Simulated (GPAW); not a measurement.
## Energy-loss spectra of HfS2 at finite momentum

What would EELS show for HfS2 at finite q?

Program: GPAW 26.7.0. Level of theory: DFT, LDA, plane-wave PAW (GPAW data sets), scalar-relativistic, RPA, finite momentum transfer. Results are calculated unless marked as measured.

## (1) The structure

Symmetry: P-3m1, No. 164, trigonal system. The conventional cell has a = 3.640 Å, b = 3.640 Å, c = 6.056 Å, α = 90.00°, β = 90.00°, γ = 120.00°. Nearest to Hf lie 6 S at 2.54 Å. Nearest to S lie 3 Hf at 2.54 Å. Farther neighbours and most contacts between anions are not listed.

## (2) Ground state

First the ground state: is it a metal or has it a gap?

This step: DFT, LDA, plane-wave PAW (GPAW data sets), scalar-relativistic, ground state (GPAW 26.7.0).

The input, gs.py:

```python
from ase import Atoms
from ase.dft.bandgap import bandgap
from gpaw import GPAW, PW, FermiDirac

atoms = Atoms(['Hf', 'S', 'S'],
              cell=[[3.639664179986, 0.000000000000, 0.000000000000],
                    [-1.819832089993, 3.152041641112, 0.000000000000],
                    [0.000000000000, 0.000000000000, 6.055562470000]],
              scaled_positions=[[0.000000000000, 0.000000000000, 0.000000000000],
                                [0.333333333333, 0.666666666667, 0.236047950000],
                                [0.666666666667, 0.333333333333, 0.763952050000]],
              pbc=[True, True, True])
atoms.calc = GPAW(mode=PW(400), xc='LDA', kpts={'size': (9, 9, 4), 'gamma': True},
                  occupations=FermiDirac(0.05), maxiter=150, txt='gs.txt')
print('energy (eV)', atoms.get_potential_energy())
print('Fermi level (eV)', atoms.calc.get_fermi_level())
print('valence electrons', atoms.calc.get_number_of_electrons())
print('gap (eV)', bandgap(atoms.calc, output=None)[0])
print('direct gap (eV)', bandgap(atoms.calc, direct=True, output=None)[0])
atoms.calc.write('gs.gpw')
```

Run with:

```
> OMP_NUM_THREADS=1 python gs.py
```

Numbers of over 12 decimals in the logs are rounded to 6 here.

What it wrote:

```text
__  _  _
 | _ |_)|_||  |
 |__||  | ||/\| - 26.7.0

Versions:
  Python: 3.12.14
  ASE:    3.29.0
  Numpy:  2.5.5
  Scipy:  1.18.1
  Libxc:  7.0.0

Input parameters:
  mode=PW(ecut=400.0),
  kpts=MonkhorstPack(size=(9, 9, 4), gamma=True),
  maxiter=150,
  occupations=Occupations(name='fermi-dirac', width=0.05, fixmagmom=False),
  xc=XC(name='LDA')

Diagonalizing LCAO Hamiltonian
Converting LCAO to pw mode

            S

[...]
|         17 |        10.080 |     0.000 |
|         18 |        10.327 |     0.000 |

Gap: 1.058 eV
Transition (v -> c):
  (s=0, k=4, n=11, [0.11, 0.00, 0.00]) -> (s=0, k=35, n=12, [0.44, 0.00, 0.50])
Direct/indirect transitions are different
Direct gap: 1.835 eV
Transition at: (s=0, k=18, n=11, [0.33, 0.00, -0.25])

--- standard output ---
energy (eV) -22.381645
Fermi level (eV) 5.117161
valence electrons 24.0
gap (eV) 1.058258
direct gap (eV) 1.834691
[key lines of the parts left out:]
Converged in 9 steps
Free energy:     -22.381646
dipole moment: (-6.631763, -11.486551, -22.067451)  # |e|*Ang
```

It took 20 s on 1 thread of Arm Neoverse V1, shared host; peak memory 0.16 GiB.

This step gave:

* energy: -22.38 eV
* Fermi energy: 5.117 eV
* gap on the k-mesh: 1.058 eV
* direct gap on the mesh: 1.835 eV
* electrons: 24

There is a gap, 1.06 eV on this mesh (points off the mesh can give less).

## (3) Bands for the response

The response needs many more empty bands than the density does.

This step: DFT, LDA, plane-wave PAW (GPAW data sets), scalar-relativistic, bands at fixed density (GPAW 26.7.0).

The input, nscf.py:

```python
from ase.dft.bandgap import bandgap
from gpaw import GPAW, FermiDirac

calc = GPAW('gs.gpw').fixed_density(kpts={'size': (12, 12, 8), 'gamma': True}, nbands=52, convergence={'bands': 46},
                                    occupations=FermiDirac(0.001), txt='nscf.txt')
print('gap (eV)', bandgap(calc, output=None)[0])
print('direct gap (eV)', bandgap(calc, direct=True, output=None)[0])
print('top band over the Fermi level (eV)', min(calc.get_eigenvalues(kpt=k)[45] for k in range(len(calc.get_ibz_k_points()))) - calc.get_fermi_level())
calc.write('full.gpw', mode='all')
```

Run with:

```
> OMP_NUM_THREADS=1 python nscf.py
```

What it wrote:

```text
Diagonalizing LCAO Hamiltonian
Converting LCAO to pw mode
convergence criteria:
- Maximum integral of absolute [eigenst]ate change: 4e-08 eV^2 / valence electron
maximum number of iterations: 150

SCF iterations
|iter     |      energy | eigst |  dens |
|iter:   1||             | +3.43 |       |
|iter:   2||             | +2.20 |       |
|iter:   3||             | +1.22 |       |
[...]
|iter:  11||             | -6.21 |       |
|iter:  12||             | -6.93 |       |
|iter:  13||             | -7.51c|       |
SCF steps: 13
  __  _  _
 | _ |_)|_||  |
 |__||  | ||/\| - 26.7.0

Versions:
  Python: 3.12.14
  ASE:    3.29.0
  Numpy:  2.5.5
  Scipy:  1.18.1
  Libxc:  7.0.0

Input parameters:
  mode=PW(ecut=400.0),
  convergence={'bands': 46},
  gpts=array([18, 18, 28]),
  kpts=MonkhorstPack(size=(12, 12, 8), gamma=True),
  maxiter=150,
  nbands=52,
  occupations=Occupations(name='fermi-dirac', width=0.001, fixmagmom=False),
  parallel={},
  xc=XC(name='LDA')

--- standard output ---
gap (eV) 1.039951
direct gap (eV) 1.783540
top band over the Fermi level (eV) 27.036464
```

The job ended after 3.4 min (1 thread; peak memory 0.32 GiB).

Numbers from this step:

```
gap on the k-mesh      : 1.040 eV
direct gap on the mesh : 1.784 eV
```

## (4) Loss at finite momentum

At finite momentum transfer the loss function −Im 1/ε shows plasmons and single-particle transitions.

This step: DFT, LDA, plane-wave PAW (GPAW data sets), scalar-relativistic, RPA, finite momentum transfer (GPAW 26.7.0).

The input, eels.py:

```python
import numpy as np
from gpaw.response.df import DielectricFunction

df = DielectricFunction('full.gpw', frequencies={'type': 'nonlinear', 'domega0': 0.03, 'omega2': 8},
                        ecut=80,
                        eta=0.1,
                        nbands=46,
                        txt='df.txt')
for i, q_c in enumerate([[0.0833333333, 0.0000000000, 0.0000000000], [0.2500000000, 0.0000000000, 0.0000000000], [0.5000000000, 0.0000000000, 0.0000000000]]):
    df.get_eels_spectrum(xc='RPA', q_c=np.array(q_c), filename=f'eels_{i}.csv')
```

Run with:

```
> OMP_NUM_THREADS=1 python eels.py
```

What it wrote:

```text
Using integrator: PointIntegrator
NonLinearFrequencyDescriptor(from 0.000 to 92.916 eV, 534 points)
Nonperiodic BCs:  [False False False]
Using integrator: PointIntegrator
NonLinearFrequencyDescriptor(from 0.000 to 92.916 eV, 534 points)
Nonperiodic BCs:  [False False False]

Calculating chi0 body with:
    Ground state adapter containing:
    Number of spins: 1
    Number of kpoints: 1152
    Number of irreducible kpoints: 131
    Number of completely occupied states: 12
    Number of partially occupied states: 12

    Linear response parametrization:
    q_c: [0.0833333333, 0.0, 0.0]
    Number of frequency points: 534
    Planewave cutoff: 80.0
    Number of bands: 46
    Number of planewaves: 119
    Broadening (eta): 0.1

Integrating chi0 body.

Symmetries of q_c:
    Direct symmetries (Uq -> q): 2
    Indirect symmetries (TUq -> q): 0
In total 2 allowed symmetries.

624 groups of equivalent kpoints. 45.833333% reduction.

Integral kind: spectral function
```

Elapsed: 2.8 min, on 1 thread; peak memory 0.57 GiB.

Read-outs, printed or worked out from the files:

| Property | Result |
| --- | --- |
| centre of weight of the strongest loss peak in the window | 20.20 eV |

The momentum lies along (0.87, 0.50, 0.00); shown as far as the bands summed reach, 27 eV. Loss function −Im 1/ε(q,E) against energy loss; read off at these points:

| energy loss (eV) | q = 0.17 Å⁻¹ | q = 0.50 Å⁻¹ | q = 1.00 Å⁻¹ |
| --- | --- | --- | --- |
| 0.00 | 0 | 0 | 0 |
| 0.50 | 8.5e-4 | 7.0e-4 | 5.7e-4 |
| 1.00 | 0.00190 | 0.00167 | 0.00150 |
| 1.50 | 0.00414 | 0.00579 | 0.00619 |
| 2.00 | 0.0132 | 0.0150 | 0.0126 |
| 2.50 | 0.0321 | 0.0210 | 0.0198 |
| 3.00 | 0.0826 | 0.0374 | 0.0239 |
| 3.50 | 0.158 | 0.0608 | 0.0320 |
| 4.00 | 0.150 | 0.0993 | 0.0520 |
| 4.50 | 0.114 | 0.125 | 0.0793 |
| 5.00 | 0.0954 | 0.141 | 0.142 |
| 5.50 | 0.0991 | 0.121 | 0.109 |
| 6.00 | 0.101 | 0.112 | 0.106 |
| 6.50 | 0.131 | 0.142 | 0.129 |
| 7.00 | 0.141 | 0.146 | 0.159 |
| 7.50 | 0.171 | 0.136 | 0.162 |
| 8.00 | 0.196 | 0.154 | 0.166 |
| 8.50 | 0.219 | 0.183 | 0.166 |
| 9.00 | 0.241 | 0.211 | 0.192 |
| 9.50 | 0.269 | 0.267 | 0.242 |
| 10.00 | 0.269 | 0.304 | 0.238 |
| 10.50 | 0.294 | 0.340 | 0.282 |
| 11.00 | 0.412 | 0.416 | 0.272 |
| 11.50 | 0.575 | 0.472 | 0.274 |
| 12.00 | 0.699 | 0.520 | 0.310 |
| 12.50 | 0.711 | 0.536 | 0.331 |
| 13.00 | 0.721 | 0.555 | 0.342 |
| 13.50 | 0.680 | 0.627 | 0.439 |
| 14.00 | 0.736 | 0.701 | 0.500 |
| 14.50 | 0.842 | 0.796 | 0.651 |
| 15.00 | 0.855 | 0.927 | 0.655 |
| 15.50 | 0.829 | 0.803 | 0.612 |
| 16.00 | 0.998 | 0.944 | 0.526 |
| 16.50 | 1.10 | 0.926 | 0.503 |
| 17.00 | 1.34 | 1.07 | 0.540 |
| 17.50 | 1.40 | 1.18 | 0.590 |
| 18.00 | 1.57 | 1.19 | 0.634 |
| 18.50 | 1.83 | 1.25 | 0.685 |
| 19.00 | 1.93 | 1.34 | 0.819 |
| 19.50 | 2.01 | 1.59 | 0.987 |
| 19.81 | 2.12 | 1.81 | 1.08 |
| 19.94 | 2.09 | 1.81 | 1.08 |
| 20.00 | 2.08 | 1.80 | 1.09 |
| 20.50 | 2.09 | 1.80 | 1.04 |
| 21.00 | 1.94 | 1.78 | 1.11 |
| 21.50 | 1.93 | 1.72 | 1.25 |
| 22.00 | 1.90 | 1.80 | 1.22 |
| 22.50 | 1.78 | 1.68 | 1.24 |
| 23.00 | 1.31 | 1.55 | 1.25 |
| 23.50 | 1.15 | 1.43 | 1.32 |
| 23.74 | 1.01 | 1.30 | 1.37 |
| 24.00 | 0.866 | 1.15 | 1.32 |
| 24.50 | 0.710 | 1.02 | 1.26 |
| 25.00 | 0.624 | 0.873 | 1.28 |
| 25.50 | 0.534 | 0.721 | 1.14 |
| 26.00 | 0.498 | 0.662 | 1.11 |
| 26.50 | 0.458 | 0.594 | 1.05 |

The loss function −Im 1/ε(q,E) (q = 0.17 Å⁻¹) has its highest peak at 19.8 eV.

## (5) What came out

| Item | Value |
| --- | --- |
| centre of weight of the strongest loss peak in the window (loss at finite momentum, q = 0.17 per Å) | 20.2 eV |

**Reading.** At q = 0.17 Å⁻¹ the loss function has distinct maxima near 3.8 eV, 14.7 eV, 18.8 eV and 19.8 eV. Heights and fine structure depend on the k-mesh and the broadening typed. Spin-orbit coupling is left out although heavy atoms are present. The window ends at 27 eV, and stronger loss can lie above it. Excitons are missing, and the LDA gap sets the onset of loss too low as a rule.

[Machine, clock and banner lines and Python warnings are left out of the logs.]

[Logs are printed without paths, hosts, clocks, repeated set-up lines and the standing remarks that a program may print on its own settings, such as how far it seeks lower states.]

[Hosts, paths, dates, database ids (printed as entryN), source tags and the programs' standing remarks are cut or masked in the printed files.]
